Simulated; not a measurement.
## KMgF3: convergence and level of theory in optics

How far do the settings move the optical read-outs of KMgF3?

Program: an electronic-structure code. Level of theory: DFT, PBE, plane-wave PAW, default files, scalar-relativistic, independent-particle optical response without local fields. Results are calculated unless marked as measured.

Report form: the programs' logs are mostly left out.

**1. Starting point**

It takes space group Pm-3m (No. 221, cubic). The conventional cell has a = 3.986 Å, b = 3.986 Å, c = 3.986 Å, α = 90.00°, β = 90.00°, γ = 90.00°. Nearest to K lie 12 F at 2.82 Å. Nearest to Mg lie 6 F at 1.99 Å. Nearest to F lie 2 Mg at 1.99 Å and 4 K at 2.82 Å. Farther neighbours and most contacts between anions are not listed.

**2. Spectrum**

With the density converged, the vertical transitions are summed over the zone.

Input file input.yaml:

```yaml
crystal:
  lattice:
    - [3.9859, 0.0, 0.0]
    - [0.0, 3.9859, 0.0]
    - [0.0, 0.0, 3.9859]
  atoms:
    - { symbol: K, position: [0.5, 0.5, 0.5] }
    - { symbol: Mg, position: [0.0, 0.0, 0.0] }
    - { symbol: F, position: [0.0, 0.0, 0.5] }
    - { symbol: F, position: [0.0, 0.5, 0.0] }
    - { symbol: F, position: [0.5, 0.0, 0.0] }
kpoints:
  mp_grid: { grid: [6, 6, 6] }
scf:
  occupations: { method: fixed }
hamiltonian:
  xc: pbe
  pseudopotentials: { kind: paw }
output:
  optics:
    e_range: [0, 40]
    de: 0.05
    sigma: 0.15
    nscf_kmesh: { grid: [6, 6, 6] }
    bands: auto
```

Command:

```
> dft run input.yaml --threads 2 --pin off --max-ram 5120MiB --backend cpu --events-out ev --progress --plain --runs-dir out
```

Elapsed: 24 s, on 2 threads of Intel Xeon Platinum 8259CL at 2.50GHz (Skylake/Cascade Lake), shared host; peak memory 0.85 GiB; 46 s of CPU time.

Read-outs, printed or worked out from the files:

```
electronic dielectric constant ε∞, mean over x, y and z (by symmetry where fewer were run) : 2.170
absorption onset, first axis (α over 10⁴ cm⁻¹, or the direct gap if that lies higher)      : 7.655 eV
main peak of Im epsilon, first axis                                                        : 21.78 eV
centre of weight of the strongest loss peak in the window                                  : 25.87 eV
least direct gap on the mesh                                                               : 7.655 eV
bands summed                                                                               : 89
spectra valid up to                                                                        : 56.3819 eV
program's estimate of the k-sum error in Im epsilon                                        : 0.04 %
electrons in the f-sum                                                                     : 24.68
```

The Im ε, any direction has structure finer than the step of the table below, so its rows give means over 1 eV, whole bins alone (the curve runs from 0 to 40 eV). Peaks (eV: height): 11.5: 2.78, 13.0: 1.63, 16.3: 1.88, 17.8: 2.02, 20.0: 3.22, 21.8: 4.83, 23.4: 1.89.

The Im ε, any direction by photon energy; means over each step:

| photon energy (eV) | Im ε, any direction |
| --- | --- |
| 7 | 4.7e-4 |
| 8 | 0.277 |
| 9 | 0.565 |
| 10 | 0.785 |
| 11 | 2.10 |
| 12 | 1.71 |
| 13 | 1.33 |
| 14 | 0.680 |
| 15 | 0.804 |
| 16 | 1.24 |
| 17 | 1.05 |
| 18 | 1.64 |
| 19 | 1.93 |
| 20 | 2.93 |
| 21 | 2.34 |
| 22 | 3.12 |
| 23 | 1.03 |
| 24 | 0.883 |
| 25 | 0.724 |
| 26 | 0.631 |
| 27 | 0.496 |
| 28 | 0.419 |
| 29 | 0.409 |
| 30 | 0.539 |
| 31 | 0.423 |
| 32 | 0.309 |
| 33 | 0.185 |
| 34 | 0.194 |
| 35 | 0.206 |
| 36 | 0.203 |
| 37 | 0.188 |
| 38 | 0.192 |
| 39 | 0.201 |

**3. Strain, x -2.0 %**

How does the response follow a deformation of the cell?

input.yaml: that of step 2 with these lines changed.

```diff
@@ -2,3 +2,3 @@
   lattice:
-    - [3.9859, 0.0, 0.0]
+    - [3.906182, 0.0, 0.0]
     - [0.0, 3.9859, 0.0]
```

It took 59 s on 2 threads; peak memory 1.1 GiB; 1.9 min of CPU time.

Read-outs, printed or worked out from the files:

- electronic dielectric constant ε∞, mean over x, y and z (by symmetry where fewer were run): 2.181
- absorption onset, first axis (α over 10⁴ cm⁻¹, or the direct gap if that lies higher): 7.807 eV
- main peak of Im epsilon, first axis: 21.85 eV
- centre of weight of the strongest loss peak in the window: 26.10 eV
- least direct gap on the mesh: 7.807 eV
- spectra valid up to: 56.9451 eV
- program's estimate of the k-sum error in Im epsilon: 0.03 %
- electrons in the f-sum: 24.84

The atoms keep their fractional positions in the strained cell; they aren't relaxed.

ε∞ goes from 2.17 to 2.18, the least direct gap goes from 7.65 to 7.81 eV, the onset goes from 7.65 to 7.81 eV and the main peak goes from 21.8 to 21.9 eV, at 2.5 times the base run's time.

**4. Bands of the ground state alone**

Transitions reach only as high as the empty bands summed, and the bands left out also lower the static response.

input.yaml: that of step 3 with these lines changed.

```diff
@@ -2,3 +2,3 @@
   lattice:
-    - [3.906182, 0.0, 0.0]
+    - [3.9859, 0.0, 0.0]
     - [0.0, 3.9859, 0.0]
@@ -15,2 +15,3 @@
   occupations: { method: fixed }
+  n_extra_bands: 17
 hamiltonian:
@@ -24,2 +25,2 @@
     nscf_kmesh: { grid: [6, 6, 6] }
-    bands: auto
+    bands: scf
```

The job ended after 11 s (2 threads; peak memory 0.63 GiB; 20 s of CPU time).

This step gave:

| Item | Value |
| --- | --- |
| electronic dielectric constant ε∞, mean over x, y and z (by symmetry where fewer were run) | 2.007 |
| absorption onset, first axis (α over 10⁴ cm⁻¹, or the direct gap if that lies higher) | 7.655 eV |
| main peak of Im epsilon, first axis | 21.78 eV |
| least direct gap on the mesh | 7.655 eV |
| bands summed | 37 |
| spectra valid up to | 22.31 eV |
| program's estimate of the k-sum error in Im epsilon | 0.1 % |
| electrons in the f-sum | 14.05 |

The runs together. The Im ε by photon energy; read off at these points:

| photon energy (eV) | base run | bands of the ground state alone |
| --- | --- | --- |
| 6.0 | 0 | 0 |
| 8.0 | 0.315 | 0.315 |
| 10.0 | 0.750 | 0.750 |
| 11.5 | 2.78 | 2.78 |
| 12.0 | 1.46 | 1.46 |
| 14.0 | 0.510 | 0.510 |
| 16.0 | 1.35 | 1.35 |
| 18.0 | 1.58 | 1.58 |
| 20.0 | 3.22 | 3.22 |
| 22.0 | 3.41 | 3.41 |
| 23.4 | 1.89 | - |
| 24.0 | 0.694 | - |
| 26.0 | 0.630 | - |
| 28.0 | 0.421 | - |
| 30.0 | 0.507 | - |
| 32.0 | 0.332 | - |
| 34.0 | 0.191 | - |
| 36.0 | 0.196 | - |
| 38.0 | 0.190 | - |
| 40.0 | 0.229 | - |

ε∞ goes from 2.17 to 2.01, the least direct gap stays at 7.65 eV and the onset stays at 7.65 eV, in 44 % of the base run's time. This run lacks the estimate for the higher bands; the summed bands alone gave 2.14 in the other.

**5. One more variant**

In this try the input is made faulty on purpose, to show what that does.

input.yaml: that of step 4 with these lines changed.

```diff
@@ -15,3 +15,3 @@
   occupations: { method: fixed }
-  n_extra_bands: 17
+  max_iter: 100
 hamiltonian:
@@ -25,2 +25,4 @@
     nscf_kmesh: { grid: [6, 6, 6] }
-    bands: scf
+    bands: auto
+basis:
+  ecutrho_ratio: 1
```

The job ended after 27 s (2 threads; peak memory 0.85 GiB).

The run finished. A setting was moved off its sound value on purpose, so it serves as a test and not as the result.

The fault put into the input: a density cutoff under four times the waves' (basis.ecutrho_ratio = 1).

The cure is to go back to the base run's input.

ε∞ goes from 2.17 to 2.16, the least direct gap goes from 7.65 to 7.68 eV, the onset goes from 7.65 to 7.68 eV and the main peak stays at 21.8 eV, at about the same cost.

The Im ε has structure finer than the step of the table below, so its rows give means over 1 eV, whole bins alone (the curve runs from 0 to 40 eV). Peaks (eV: height): sound run 11.5: 2.78, 13.0: 1.63, 16.3: 1.88, 17.8: 2.02, 20.0: 3.22, 21.8: 4.83, 23.4: 1.89; this run 11.5: 2.77, 13.1: 1.63, 16.3: 1.94, 17.8: 2.02, 20.0: 3.33, 21.8: 4.79, 23.4: 1.76.

The runs together. The Im ε by photon energy; means over each step:

| photon energy (eV) | sound run | this run |
| --- | --- | --- |
| 7 | 4.7e-4 | 2.7e-4 |
| 8 | 0.277 | 0.265 |
| 9 | 0.565 | 0.559 |
| 10 | 0.785 | 0.760 |
| 11 | 2.10 | 2.09 |
| 12 | 1.71 | 1.71 |
| 13 | 1.33 | 1.29 |
| 14 | 0.680 | 0.691 |
| 15 | 0.804 | 0.801 |
| 16 | 1.24 | 1.25 |
| 17 | 1.05 | 1.02 |
| 18 | 1.64 | 1.65 |
| 19 | 1.93 | 1.95 |
| 20 | 2.93 | 2.94 |
| 21 | 2.34 | 2.20 |
| 22 | 3.12 | 3.18 |
| 23 | 1.03 | 0.973 |
| 24 | 0.883 | 0.910 |
| 25 | 0.724 | 0.736 |
| 26 | 0.631 | 0.634 |
| 27 | 0.496 | 0.502 |
| 28 | 0.419 | 0.418 |
| 29 | 0.409 | 0.412 |
| 30 | 0.539 | 0.541 |
| 31 | 0.423 | 0.429 |
| 32 | 0.309 | 0.312 |
| 33 | 0.185 | 0.186 |
| 34 | 0.194 | 0.197 |
| 35 | 0.206 | 0.211 |
| 36 | 0.203 | 0.208 |
| 37 | 0.188 | 0.188 |
| 38 | 0.192 | 0.195 |
| 39 | 0.201 | 0.201 |

**6. All-electron LAPW**

An all-electron basis checks the pseudopotential approximation; it sums at mesh points, without interpolation.

This step: DFT, PBE, all-electron LAPW, scalar-relativistic, independent-particle optical response without local fields.

input.yaml, the sections that differ from step 5:

```yaml
scf:
  occupations: { method: fixed }
hamiltonian:
  xc: pbe
  pseudopotentials: { kind: all_electron, lapw: {} }
output:
  optics:
    e_range: [0, 20]
    de: 0.05
    sigma: 0.15
    nscf_kmesh: { grid: [8, 8, 8] }
    bands: { spectra_wanted_up_to: 20 }
# crystal, kpoints: as in step 5
# basis: removed
```

Wall time 37 s (2 threads); peak memory 0.61 GiB.

This step gave:

| Property | Result |
| --- | --- |
| electronic dielectric constant ε∞, mean over x, y and z (by symmetry where fewer were run) | 2.110 |
| least direct gap on the mesh | 7.642 eV |
| bands summed | 66 |
| spectra valid up to | 38.22 eV |
| electrons in the f-sum | 21.64 |

The sum runs over mesh points 0.20 Å⁻¹ apart with no interpolation, so peaks are partly noise of the mesh and static values carry its error.

The runs together. Im ε against photon energy; read off at these points:

| photon energy (eV) | base run | all-electron LAPW |
| --- | --- | --- |
| 7.0 | 0 | 0 |
| 8.0 | 0.315 | 0.362 |
| 9.0 | 0.568 | 0.954 |
| 10.0 | 0.750 | 0.900 |
| 11.0 | 2.11 | 2.21 |
| 11.5 | 2.78 | 2.79 |
| 12.0 | 1.46 | 1.34 |
| 13.0 | 1.63 | 1.50 |
| 14.0 | 0.510 | 0.444 |
| 15.0 | 0.712 | 0.726 |
| 16.0 | 1.35 | 1.37 |
| 17.0 | 0.838 | 0.880 |
| 17.8 | 2.02 | 2.07 |
| 18.0 | 1.58 | 1.49 |
| 19.0 | 2.01 | 1.89 |
| 20.0 | 3.22 | 3.41 |
| 21.0 | 1.53 | - |
| 21.8 | 4.83 | - |
| 22.0 | 3.41 | - |
| 23.0 | 0.659 | - |
| 23.4 | 1.89 | - |
| 24.0 | 0.694 | - |
| 25.0 | 0.651 | - |
| 26.0 | 0.630 | - |
| 27.0 | 0.507 | - |
| 28.0 | 0.421 | - |
| 29.0 | 0.370 | - |
| 30.0 | 0.507 | - |
| 31.0 | 0.420 | - |
| 32.0 | 0.332 | - |
| 33.0 | 0.172 | - |
| 34.0 | 0.191 | - |
| 35.0 | 0.21 | - |
| 36.0 | 0.196 | - |
| 37.0 | 0.184 | - |
| 38.0 | 0.190 | - |
| 39.0 | 0.209 | - |
| 40.0 | 0.229 | - |

ε∞ goes from 2.17 to 2.11 and the least direct gap hardly moves (7.655 to 7.642 eV), at 1.6 times the base run's time. This run lacks the estimate for the higher bands; the summed bands alone gave 2.14 in the other. Part of this change is the error of a sum at mesh points without interpolation, not the method.

**7. Sum at the mesh points, shifted, 6×6×6**

Without k·p interpolation the sum runs over the mesh points alone, as most programs do it; it is cheaper and noisier.

This step: DFT, PBE, plane-wave PAW, default files, scalar-relativistic, independent-particle optical response without local fields.

input.yaml, the sections that differ from step 6:

```yaml
hamiltonian:
  xc: pbe
  pseudopotentials: { kind: paw }
output:
  optics:
    e_range: [0, 40]
    de: 0.05
    sigma: 0.15
    nscf_kmesh: { grid: [6, 6, 6], shift: [0.5, 0.5, 0.5] }
    kdotp_interpolation: "off"
    bands: auto
# crystal, kpoints, scf: as in step 6
```

Run time: 5.6 s. Hardware: 2 threads; peak memory 0.38 GiB.

Read-outs, printed or worked out from the files:

```
electronic dielectric constant ε∞, mean over x, y and z (by symmetry where fewer were run) : 2.170
centre of weight of the strongest loss peak in the window                                  : 25.99 eV
least direct gap on the mesh                                                               : 8.038 eV
bands summed                                                                               : 83
spectra valid up to                                                                        : 53.2809 eV
electrons in the f-sum                                                                     : 23.91
```

The sum runs over mesh points 0.26 Å⁻¹ apart with no interpolation, so peaks are partly noise of the mesh and static values carry its error.

The Im ε has structure finer than the step of the table below, so its rows give means over 1 eV, whole bins alone (the curve runs from 0 to 40 eV). Peaks (eV: height): base run 11.5: 2.78, 13.0: 1.63, 16.3: 1.88, 17.8: 2.02, 20.0: 3.22, 21.8: 4.83, 23.4: 1.89; sum at the mesh points, shifted, 6×6×6 10.9: 2.97, 11.5: 3.34, 16.3: 2.11, 17.8: 2.26, 19.9: 3.52, 20.5: 3.51, 21.5: 4.80.

The runs together. The Im ε by photon energy; means over each step:

| photon energy (eV) | base run | sum at the mesh points, shifted, 6×6×6 |
| --- | --- | --- |
| 7 | 4.7e-4 | 0 |
| 8 | 0.277 | 0.278 |
| 9 | 0.565 | 0.543 |
| 10 | 0.785 | 0.753 |
| 11 | 2.10 | 2.13 |
| 12 | 1.71 | 1.74 |
| 13 | 1.33 | 1.33 |
| 14 | 0.680 | 0.682 |
| 15 | 0.804 | 0.812 |
| 16 | 1.24 | 1.24 |
| 17 | 1.05 | 1.04 |
| 18 | 1.64 | 1.65 |
| 19 | 1.93 | 1.96 |
| 20 | 2.93 | 2.83 |
| 21 | 2.34 | 2.49 |
| 22 | 3.12 | 2.98 |
| 23 | 1.03 | 1.04 |
| 24 | 0.883 | 0.924 |
| 25 | 0.724 | 0.723 |
| 26 | 0.631 | 0.636 |
| 27 | 0.496 | 0.487 |
| 28 | 0.419 | 0.429 |
| 29 | 0.409 | 0.373 |
| 30 | 0.539 | 0.542 |
| 31 | 0.423 | 0.441 |
| 32 | 0.309 | 0.312 |
| 33 | 0.185 | 0.185 |
| 34 | 0.194 | 0.196 |
| 35 | 0.206 | 0.208 |
| 36 | 0.203 | 0.198 |
| 37 | 0.188 | 0.201 |
| 38 | 0.192 | 0.191 |
| 39 | 0.201 | 0.197 |

ε∞ stays at 2.17, the least direct gap goes from 7.65 to 8.04 eV and the centre of weight of the strongest loss peak goes from 25.9 to 26.0 eV, in 24 % of the base run's time.

**8. The ladder**

Missteps, static runs and runs along another axis are left out of this table.

Times are for 2 threads of Intel Xeon Platinum 8259CL at 2.50GHz (Skylake/Cascade Lake), shared host. The series side by side:

| no. | run | electronic dielectric constant ε∞, mean over x, y and z (by symmetry where fewer were run) | least direct gap on the mesh (eV) | time | memory (GiB) |
| --- | --- | --- | --- | --- | --- |
| 1 | spectrum | 2.170 | 7.655 | 24 s | 0.85 |
| 2 | strain, x -2.0 % | 2.181 | 7.807 | 59 s | 1.1 |
| 3 | bands of the ground state alone | 2.007 | 7.655 | 11 s | 0.63 |
| 4 | all-electron LAPW (k not converged) | 2.110 | 7.642 | 37 s | 0.61 |
| 5 | sum at the mesh points, shifted, 6×6×6 (k not converged) | 2.170 | 8.038 | 5.6 s | 0.38 |

**9. What came out**

| Property | Result |
| --- | --- |
| electronic dielectric constant ε∞, mean over x, y and z (by symmetry where fewer were run) (independent particles) | 2.17 |
| absorption onset, first axis (α over 10⁴ cm⁻¹, or the direct gap if that lies higher) | 7.65 eV |
| main peak of Im epsilon, first axis | 21.8 eV |
| centre of weight of the strongest loss peak in the window, first axis | 25.9 eV |

In words: ε∞, missteps apart, moves most in “bands of the ground state alone, against the summed bands alone” (-6 %) and “all-electron LAPW, against the summed bands alone” (-2 %, partly through the sum over k). It changes by under 1 % in “strain, x -2.0 %” and “sum at the mesh points, shifted, 6×6×6”. Lines 0.15 eV wide carry a tail of absorption under the direct gap, past the threshold already at 7.61 eV. Across the runs of step 8 the electronic dielectric constant ε∞, mean over x, y and z (by symmetry where fewer were run) runs from 2.01 (bands of the ground state alone) to 2.18 (strain, x -2.0 %), while the wall time spans a factor of 10. Excitons and phonon-assisted transitions are missing, and so are local fields; PBE gaps are as a rule too small, which pulls the onset down and ε∞ up. In the base run ε includes the program's bounded estimate of what the bands above those summed add.

[Logs are printed without paths, hosts, clocks, repeated set-up lines and the standing remarks that a program may print on its own settings, such as how far it seeks lower states.]

[Hosts, paths, dates, database ids (printed as entryN), source tags and the programs' standing remarks are cut or masked in the printed files.]
